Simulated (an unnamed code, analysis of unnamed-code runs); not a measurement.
## The vacancy V_O (F centre) in Li2O (Fm-3m) at charge +1

How does the lattice of Li2O (Fm-3m) respond to V_O (F centre) at charge +1, and which states lie at the filling edge? The model is a cell of 108 host atoms with 1 O taken out.

Main program and level: unnamed code; plane-wave PAW DFT, PBE; relaxation and single points of a defect supercell at fixed charge in a uniform background.

## 1. Set-up

The cell holds 107 atoms: 72 Li and 35 O. Cell: a = 9.813 Å, b = 9.813 Å, c = 13.084 Å, α = 60.0°, β = 60.0°, γ = 60.0°. It derives from Li2O (space group Fm-3m). Nearest the centre at fractional (0.667, 0.333, 0.500): Li40 at 2.00 Å, Li43 at 2.00 Å, Li92 at 2.00 Å, Li89 at 2.00 Å, Li76 at 2.00 Å, Li80 at 2.00 Å, Li56 at 2.00 Å, Li52 at 2.00 Å. The cell carries charge +1.

Screening for the image-charge correction: ε∞ = 2.92, ε0 = 7.83, from a response run on this crystal (DFPT, PBE) at that run's own cell.

The cell's shortest repeat is 9.8 Å.

The run is spin-polarised, with the moment locked to 1 μB.

## 2. Relaxing the atoms, PBE

Each atom starts 0.05 Å or so off its site in a random direction: a symmetric start keeps its symmetry, and would miss off-centre moves and Jahn–Teller distortions. Forces are taken at the zone centre alone. The cell holds 1 electron fewer than the neutral one, with a uniform background that keeps it neutral on the whole. The electron count is odd, so at least one spin is unpaired; this run locks the moment at 1 μB.

The input, qp1_M1.relax_smeared/input.yaml:

```yaml
crystal:
  lattice:
    - [0.0, 2.31286717, 2.31286717]
    - [2.31286717, 0.0, 2.31286717]
    - [2.31286717, 2.31286717, 0.0]
  atoms:
    - { symbol: Li, position: [0.75, 0.75, 0.75] }
    - { symbol: Li, position: [0.25, 0.25, 0.25] }
    - { symbol: O, position: [0.0, 0.0, 0.0] }
  supercell: [3, 3, 4]
  defects: [{ vacancy: 92 }]
total_charge: 1
basis:
  ecutwfc: 420
  xc_grid: 2
hamiltonian:
  xc: pbe
kpoints:
  mp_grid: { grid: [1, 1, 1] }
magnetization:
  spin_polarized: true
  initial_magnetization: 1
  spin_locking: { lock_magnetization: hard }
scf:
  occupations: { method: fermi_dirac, width: 0.01 }
  max_iter: 80
output:
  forces: true
  charged_corrections: { epsilon: 2.92, static_epsilon: 7.83 }
relax:
  f_tol: 0.01
  max_steps: 80
  random_displacement: { amplitude: 0.05, seed: 7 }
checkpoint:
  write: "../qp1_M1.relax_smeared.run"
  compress: false
  write_wavefunctions: true
  write_every: 100000
```

Command:

```sh
> dft run input.yaml --threads 4 --pin off --max-ram 7536MiB --backend cpu --events-out ev --progress --plain --runs-dir out
```

Numbers of over 12 decimals in the logs are rounded to 6 here.

Log:

```text
[... repeated set-up lines and file paths are left out, and long positions are rounded to six places ...]
Engine: dft, x86_64-unknown-linux-gnu
Pseudopotentials: kind: paw
Pseudopotential: Li, paw, valence charge 3, recommended cutoff 420 eV (normal), Li.paw
Pseudopotential: O, paw, valence charge 6, recommended cutoff 420 eV (normal), O.paw
Functional definition: PBE
  parameter kappa = 0.804
  parameter beta = 0.066725
  exchange = pbe_x(kappa = kappa, mu = beta*pi^2/3)
  correlation = pbe_c(beta = beta)
Crystal: 107 atoms, lattice volume = 890.809 Å³
Basis set: ecut = 420 eV, 17457 PW (Γ), exchange–correlation on 144×144×180 points (8 copies of the dense FFT grid, shifted against one another)
Bands: 320, of which v1, the nominal top of the filled ones, is band 213 counted from 1 (212 counted from 0)
Symmetry: 1 space group operations
k-points: 1
Non-local potential: Li, projectors of the file, l = 0: 3, l = 1: 2, l = 2: 1
Non-local potential: O, projectors of the file, l = 0: 2, l = 1: 2, l = 2: 1
PAW form: soft (Blöchl's): semilocal exchange-correlation on the pseudo side does not see the compensation charge
PAW one-centre angular grid: Li, 110 points (default); XC on 64 Gauss nodes
PAW one-centre angular grid: O, 110 points (default); XC on 64 Gauss nodes
Initial density: superposition of atomic densities (chi_scale 0.1, normalization cell, long waves kept (reshape's long-wave potential 0.46 eV rms))
Starting moments: Σ|m| = 1 μB on 107 of 107 sites
Initial wavefunctions: pseudopotential atomic-orbital guess
Functional: x = pbe(κ = 0.804, μ = 0.219515), c = pbe(β = 0.066725)
SCF iter   1: F=—  HF=-34708.101563 eV  |F-HF|=—  |Δ(HF+E_count)|=         —  Δρ=2.48e-2 (↑2.28e-2 ↓2.48e-2)  dr2=1.54e1  dr2_m=7.19e-2  M=1.000 μB ∫|m|=1.019 μB  β_m=0.30  ethr=3.10e-3  ⟨swp⟩=5.0  Hψ=2488  notcnv=0  defer=140
preconditioner: auto → Resta (q_TF=auto, 2.412 Å⁻¹)  ε∞=3.0  [insulator: Δε(μ)=0.741 eV  Ē_g=14.848 eV  σ=0.010 eV  W_gap=1.00  n_scr=214 (ndim 8)  ℏωp=20.9 eV  f_vac=0.000  D(μ)=0.00/eV (n_scr^D=0)  ε∞_Penn≈3.0]
spin=Collinear: Resta preconditioning applied to the charge; magnetization (m = ρ↑ − ρ↓) channel mixes plain (no charge-response kernel on spin).
SCF iter   2: F=—  HF=-34706.325255 eV  |F-HF|=—  |Δ(HF+E_count)|=    1.78e0  Δρ=1.87e-2 (↑1.73e-2 ↓1.87e-2)  dr2=8.86e0  dr2_m=3.92e-2  M=1.000 μB ∫|m|=1.020 μB  β_m=0.65  ethr=3.10e-3  ⟨swp⟩=2.0  Hψ=741  notcnv=0  defer=187
SCF iter   3: F=—  HF=-34706.721865 eV  |F-HF|=—  |Δ(HF+E_count)|=   3.97e-1  Δρ=3.02e-3 (↑2.99e-3 ↓3.02e-3)  dr2=3.39e-1  dr2_m=1.63e-4  M=1.000 μB ∫|m|=1.038 μB  β_m=0.61  ethr=2.09e-3  ⟨swp⟩=2.5  Hψ=653  notcnv=0  defer=206
SCF iter   4: F=—  HF=-34706.746058 eV  |F-HF|=—  |Δ(HF+E_count)|=   2.42e-2  Δρ=1.32e-3 (↑1.26e-3 ↓1.32e-3)  dr2=4.16e-2  dr2_m=1.46e-4  M=1.000 μB ∫|m|=1.037 μB  β_m=0.74  ethr=7.98e-5  ⟨swp⟩=2.0  Hψ=875  notcnv=0  defer=206
SCF iter   5: F=—  HF=-34706.784343 eV  |F-HF|=—  |Δ(HF+E_count)|=   3.83e-2  Δρ=5.09e-4 (↑5.00e-4 ↓5.09e-4)  dr2=6.50e-3  dr2_m=7.96e-6  M=1.000 μB ∫|m|=1.035 μB  β_m=0.73  ethr=9.80e-6  ⟨swp⟩=3.0  Hψ=729  notcnv=0  defer=206
SCF iter   6: F=—  HF=-34706.787697 eV  |F-HF|=—  |Δ(HF+E_count)|=   3.35e-3  Δρ=2.38e-4 (↑2.38e-4 ↓2.38e-4)  dr2=1.36e-3  dr2_m=2.92e-7  M=1.000 μB ∫|m|=1.035 μB  β_m=0.63  ethr=1.53e-6  ⟨swp⟩=2.0  Hψ=720  notcnv=0  defer=206
SCF iter   7: F=—  HF=-34706.788234 eV  |F-HF|=—  |Δ(HF+E_count)|=   5.36e-4  Δρ=4.29e-5 (↑4.29e-5 ↓4.27e-5)  dr2=4.16e-5  dr2_m=1.06e-7  M=1.000 μB ∫|m|=1.035 μB  β_m=0.82  ethr=3.20e-7  ⟨swp⟩=2.5  Hψ=807  notcnv=0  defer=206
SCF iter   8: F=—  HF=-34706.788358 eV  |F-HF|=—  |Δ(HF+E_count)|=   1.24e-4  Δρ=2.31e-5 (↑2.29e-5 ↓2.31e-5)  dr2=1.55e-5  dr2_m=3.89e-9  M=1.000 μB ∫|m|=1.035 μB  β_m=0.68  ethr=9.80e-9  ⟨swp⟩=2.0  Hψ=704  notcnv=0  defer=206
SCF iter   9: F=-34706.788360 eV  HF=-34706.788360 eV  |F-HF|=6.00e-7  |Δ(HF+E_count)|=   2.07e-6  Δρ=4.67e-6 (↑4.65e-6 ↓4.67e-6)  dr2=5.53e-7  dr2_m=1.33e-9  M=1.000 μB ∫|m|=1.035 μB  ethr=5.88e-10  ⟨swp⟩=2.0  Hψ=1354  notcnv=0
SCF 1 converged in 9 iterations: F = -34706.788360 eV  dr2 = 5.53e-7
  greatest PAW one-centre occupation: 1.000 electrons in one spin orbital (limit 2), on the Li atom at site 46 (counted from 0), in its partial waves of l = 0
relax step   1: F+E_penalty+E_count = -34706.78836018 eV  Δ(F+E_penalty+E_count) = +0.000e0 eV  max|allowed force component| = 1.152e0 eV/Å  Δτ_max = 0.0000 Å  (9 SCF iters, dr2 threshold 2.50e-6 eV, accepted)
[... the SCF cycles and remarks between the steps are left out from here to the last step ...]
relax step   2: F+E_penalty+E_count = -34708.27734063 eV  Δ(F+E_penalty+E_count) = -1.489e0 eV  max|allowed force component| = 5.960e-1 eV/Å  Δτ_max = 0.1468 Å  (6 SCF iters, dr2 threshold 8.29e-5 eV, accepted)
relax step   3: F+E_penalty+E_count = -34708.76412841 eV  Δ(F+E_penalty+E_count) = -4.868e-1 eV  max|allowed force component| = 6.138e-2 eV/Å  Δτ_max = 0.0786 Å  (6 SCF iters, dr2 threshold 2.22e-5 eV, accepted)
relax step   4: F+E_penalty+E_count = -34708.77288547 eV  Δ(F+E_penalty+E_count) = -8.757e-3 eV  max|allowed force component| = 6.534e-3 eV/Å  Δτ_max = 0.0155 Å  (6 SCF iters, dr2 threshold 2.35e-7 eV, accepted)
iter 1 solved again at ethr=3.22e-11 eV; its pass at ethr=3.10e-3 eV (dr2=1.37e-7 eV) is discarded
SCF iter   1: F=—  HF=-34708.772885 eV  |F-HF|=—  |Δ(HF+E_count)|=         —  Δρ=2.87e-6 (↑2.65e-6 ↓2.87e-6)  dr2=1.36e-7  dr2_m=7.36e-10  M=1.000 μB ∫|m|=1.026 μB  β_m=0.30  ethr=3.22e-11  ⟨swp⟩=1.0  Hψ=1769  notcnv=0  defer=207
SCF iter   2: F=-34708.772886 eV  HF=-34708.772885 eV  |F-HF|=7.44e-8  |Δ(HF+E_count)|=   4.83e-8  Δρ=1.93e-6 (↑1.75e-6 ↓1.93e-6)  dr2=5.65e-8  dr2_m=4.16e-10  M=1.000 μB ∫|m|=1.026 μB  ethr=2.35e-11  ⟨swp⟩=2.0  Hψ=1252  notcnv=0
SCF 5 converged in 2 iterations: F = -34708.772886 eV  dr2 = 5.65e-8
relax step   5: F+E_penalty+E_count = -34708.77288550 eV  Δ(F+E_penalty+E_count) = -3.269e-8 eV  max|allowed force component| = 6.530e-3 eV/Å  Δτ_max = 0.0000 Å  (2 SCF iters, accepted)
NSCF: frozen V_eff on 1 k-points
the band table was solved once a step of the walk had ended and its energy, with any forces and stress, was formed, with the checks that follow a solve (2886 applications of the Hamiltonian). They found nothing against the state; [...]
SCF converged after 2 iterations
Magnetization: 1.0000 μB (213.0000 up, 212.0000 down)
Absolute magnetization: 1.0268 μB (∫|ρ↑−ρ↓|, with the PAW one-centre terms)
Spin contamination: 0.0020 ħ² per cell (⟨S²⟩ above its minimum at these occupations)
Per-site moments (μB) at R_I (Å): [(0.000242607, 0.824226), (2.0725324041922166e-5, 0.821415), (-4.85686387974819e-6, 0.814898), [... 104 left out ...]
Free energy (F): -34708.772886 eV
Harris-Foulkes:  -34708.772885 eV  (|F-HF|=7.44e-8)
Internal energy: -34708.772886 eV  (E = F + TS)
E sigma→0 (E₀):  -34708.772886 eV
Fermi energy:    5.254826 (↑ 6.316989, ↓ 4.421673) eV
--- Per-component energies (eV) ---
  E_band       = -6273.547299
  E_kinetic    = 7830.485555
  E_local      = -20747.095567  (includes V_loc(G=0)·N_el)
  E_nonlocal   = -699.930253
  E_hartree    = 6947.259693
  E_xc         = -3429.189610
  E_vxc        = -4388.554102  (∫ρ·V_xc dr)
  E_paw        = -7049.431733  (= ΣΔE_a)
  E_vpaw       = -2163.065077  (= ΣTr[D̂ρ^β])
  E_aug_tail   = 0.090813  (compensation charges beyond the density's cutoff)
  E_ewald      = -17560.961784
  E_smearing   = -0.000000  (= −TS)
  E_closure    = -0.000000  (closes the sum)
  E_deformation_potential = 17.140299  (in the stress; not in F)
  Σ components = -34708.772886   (vs F -34708.772886, Δ=0.00e0)
--- Forces (eV/Å), atoms counted from 1 ---
  atom   1  Li     0.00389133    -0.00010681    -0.00364365
  atom   2  Li    -0.00166071    -0.00116225     0.00182169
  [... 6 atoms left out ...]
  atom   9  O      0.00053616    -0.00040253    -0.00114622
  [... 11 atoms left out ...]
  atom  21  O     -0.00033878     0.00238225    -0.00037378
  [... 18 atoms left out ...]
  atom  40  Li     0.00039894     0.00218672    -0.00358062
  [... 2 atoms left out ...]
  atom  43  Li     0.00452793     0.00027018    -0.00340407
  [... 8 atoms left out ...]
  atom  52  Li     0.00069673     0.00302820    -0.00331512
  [... 3 atoms left out ...]
  atom  56  Li    -0.00123894    -0.00341096     0.00307311
  [... 19 atoms left out ...]
  atom  76  Li     0.00130630     0.00063706    -0.00099194
  [... 3 atoms left out ...]
  atom  80  Li    -0.00227781    -0.00095576     0.00185649
  [... 8 atoms left out ...]
  atom  89  Li    -0.00120532    -0.00126701     0.00443876
  [... 2 atoms left out ...]
  atom  92  Li    -0.00133209    -0.00089736     0.00441300
  [... 15 atoms left out ...]
  max |Σ_I F_I| component: 2.00e-5 eV/Å
--- Charged-cell corrections in eV (Makov–Payne, q = +1.000 e, ε = 7.830) ---
  F (periodic)     = -34708.772886  (uncorrected; the corrections below are reported, never added to it)
  E_corr1          = +0.271626  (monopole, q²α_M/2εL)
  F Makov-Payne    = -34708.501260  (F + E_corr1; no measured alignment; for a localised charge, not one spread in a band: unchecked)
  no potential alignment in this run, which stands beside a crystal: run the host's input off dft write-host-input, and read the two finished runs by dft place-levels (neither reads a slab, a wire or a sheet, whose cell leaves a vacuum)
--- Band table (eV) ---
  k-point 0 ↑: bands = ["-40.2748", "-40.2471", "-40.2449", "-40.2438", [... 312 left out ...] "15.9328", "15.9425", "15.9897", "15.9982"]
  k-point 0 ↓: bands = ["-40.2509", "-40.2227", "-40.2209", "-40.2194", [... 312 left out ...] "15.9361", "15.9460", "15.9960", "16.0017"]
--- Relaxed structure (5 steps of the walk, 5 accepted, 0 SCFs on fresh bases) ---
  F+E_penalty+E_count = -34708.77288550 eV   max|allowed force component| = 6.530e-3 eV/Å
  atoms:
    - { symbol: Li, position: [0.250455, 0.250319, 0.187091] }
    - { symbol: Li, position: [0.084151, 0.084143, 0.060198] }
    [... 6 atoms left out ...]
    - { symbol: O, position: [-0.000625, 0.000659, 0.500018] }
    [... 11 atoms left out ...]
    - { symbol: O, position: [-0.000750, 0.333693, 0.500014] }
    [... 18 atoms left out ...]
    - { symbol: Li, position: [0.575099, 0.242484, 0.431834] }
    [... 2 atoms left out ...]
    - { symbol: Li, position: [0.575470, 0.242764, 0.704686] }
    [... 8 atoms left out ...]
    - { symbol: Li, position: [0.574976, 0.607393, 0.431668] }
    [... 3 atoms left out ...]
    - { symbol: Li, position: [0.392815, 0.424931, 0.568366] }
    [... 19 atoms left out ...]
    - { symbol: Li, position: [0.939821, 0.242427, 0.431693] }
    [... 3 atoms left out ...]
    - { symbol: Li, position: [0.757606, 0.060161, 0.568347] }
    [... 8 atoms left out ...]
    - { symbol: Li, position: [0.757117, 0.424608, 0.295369] }
    [... 2 atoms left out ...]
    - { symbol: Li, position: [0.757475, 0.424920, 0.568198] }
    [... 15 atoms left out ...]
```

Wall time 36 s (4 threads of Intel Xeon Platinum 8488C (Sapphire Rapids), shared host); peak memory 2 GiB; 2.3 min of CPU time.

The steps of the relaxation:

| step | energy less that of the first step (eV) | largest force component (eV/Å) |
| --- | --- | --- |
| 1 | 0.0000 | 1.1516 |
| 2 | -1.4890 | 0.5960 |
| 3 | -1.9758 | 0.0614 |
| 4 | -1.9845 | 0.0065 |
| 5 | -1.9845 | 0.0065 |

The atoms that moved most (Å, from the sites as typed, ahead of the random displacement, the mean shift of all atoms taken out):

| atom | dx | dy | dz | length |
| --- | --- | --- | --- | --- |
| Li52 | 0.110 | -0.110 | 0.109 | 0.190 |
| Li80 | -0.110 | 0.109 | -0.108 | 0.189 |
| Li76 | -0.109 | 0.109 | 0.108 | 0.188 |
| Li56 | 0.109 | -0.109 | -0.108 | 0.188 |
| Li40 | -0.107 | -0.107 | -0.109 | 0.187 |
| Li92 | 0.107 | 0.107 | 0.109 | 0.187 |
| Li43 | 0.106 | 0.107 | -0.105 | 0.183 |
| Li89 | -0.106 | -0.107 | 0.104 | 0.183 |

The largest force component ends at 0.0065 eV/Å, within the tolerance of 0.01 eV/Å. The energy fell by 1.98 eV, counted from the randomly displaced start.

Neighbours of the ideal centre at the end:

| atom | distance (Å) |
| --- | --- |
| Li89 | 2.186 |
| Li43 | 2.187 |
| Li76 | 2.189 |
| Li80 | 2.189 |
| Li40 | 2.190 |
| Li92 | 2.190 |
| Li56 | 2.194 |
| Li52 | 2.196 |

(Part 1 of 2 ends here.)

[Logs are printed without paths, hosts, clocks, repeated set-up lines and the standing remarks that a program may print on its own settings, such as how far it seeks lower states.]

[Hosts, paths, dates, database ids (printed as entryN), source tags and the programs' standing remarks are cut or masked in the printed files.]

[A defect's name tells the site on which it was built; relaxed atoms can leave that site.]

[For some hosts the program warned that the k-mesh of the response run may be too coarse for force constants and the static dielectric constant; such warnings are not shown here.]
